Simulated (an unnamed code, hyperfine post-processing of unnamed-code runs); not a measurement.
# From spin density to shift: 31P in Ni2P2O7

A spin-polarised calculation (DFT, r2SCAN, plane-wave PAW, default files (PAW set soft_2), collinear spin, scalar-relativistic; the unnamed code) with all Ni moments parallel (S = 1 each) puts a spin density ρ↑ − ρ↓ of 0.2115 e/Å³, counted along the moments, at one P nucleus (6 Ni through links of 118° (2) and 130 to 133° (4)). Take g = 2, spin-only moments and Θ = 0 K (a pure Curie law); γ/2π of 31P is 17.2515 MHz/T.

**Task.** Find the contact field, the hyperfine constant and the contact shift at 320 K and 360 K, supposing that the crystal is a paramagnet with these local moments at both.

1. A spin density ρ_s carries a moment density μB ρ_s, and the contact field is B_c = (2μ₀/3) μB ρ_s. For 1 e/Å³ that is 7.769 T, so B_c = 1.643 T.

2. With H = A S·I summed over the ions, A = γB_c/(2πS) = 17.2515 × 1.643 / 1 = 28.3 MHz.

3. In a field B0 the paramagnet reaches only a fraction of saturation, M/M_sat = g μB (S + 1) B0 / [3 k_B (T − Θ)]. At 320 K this is 2.7988e-03 per tesla, or 3.27 % at 11.7 T.

4. The shift is that fraction of B_c over B0, so B0 drops out: δ = 1.643 × 2.7988e-03 × 10⁶ = 4600 ppm at 320 K.

5. At 360 K it scales by (320 − Θ)/(360 − Θ) = 0.889, to 4090 ppm.

6. The sign says that the spin at the nucleus is parallel to the Ni moments, as where half-filled orbitals delocalise onto the site. Over this level and the 2 others of the session's ladder with the same moment and an open gap (any hybrids aside), the field runs from 1.54 to 1.68 T. Spin flips in this cell gave a rough Θ of -37 K, not relied on, which would scale the first shift by 0.90. Orbital and pseudocontact parts are not included.

Cost of the run (unnamed code, SCF and fields at the nuclei, r2SCAN, spin-polarised, Ni2P2O7, 11 atoms, k-mesh 5×5×5, cutoff 500 eV): 38 s of wall time on 4 threads of Arm Neoverse V1, shared host.

[Hosts, paths, dates, database ids (printed as entryN), source tags and the programs' standing remarks are cut or masked in the printed files.]
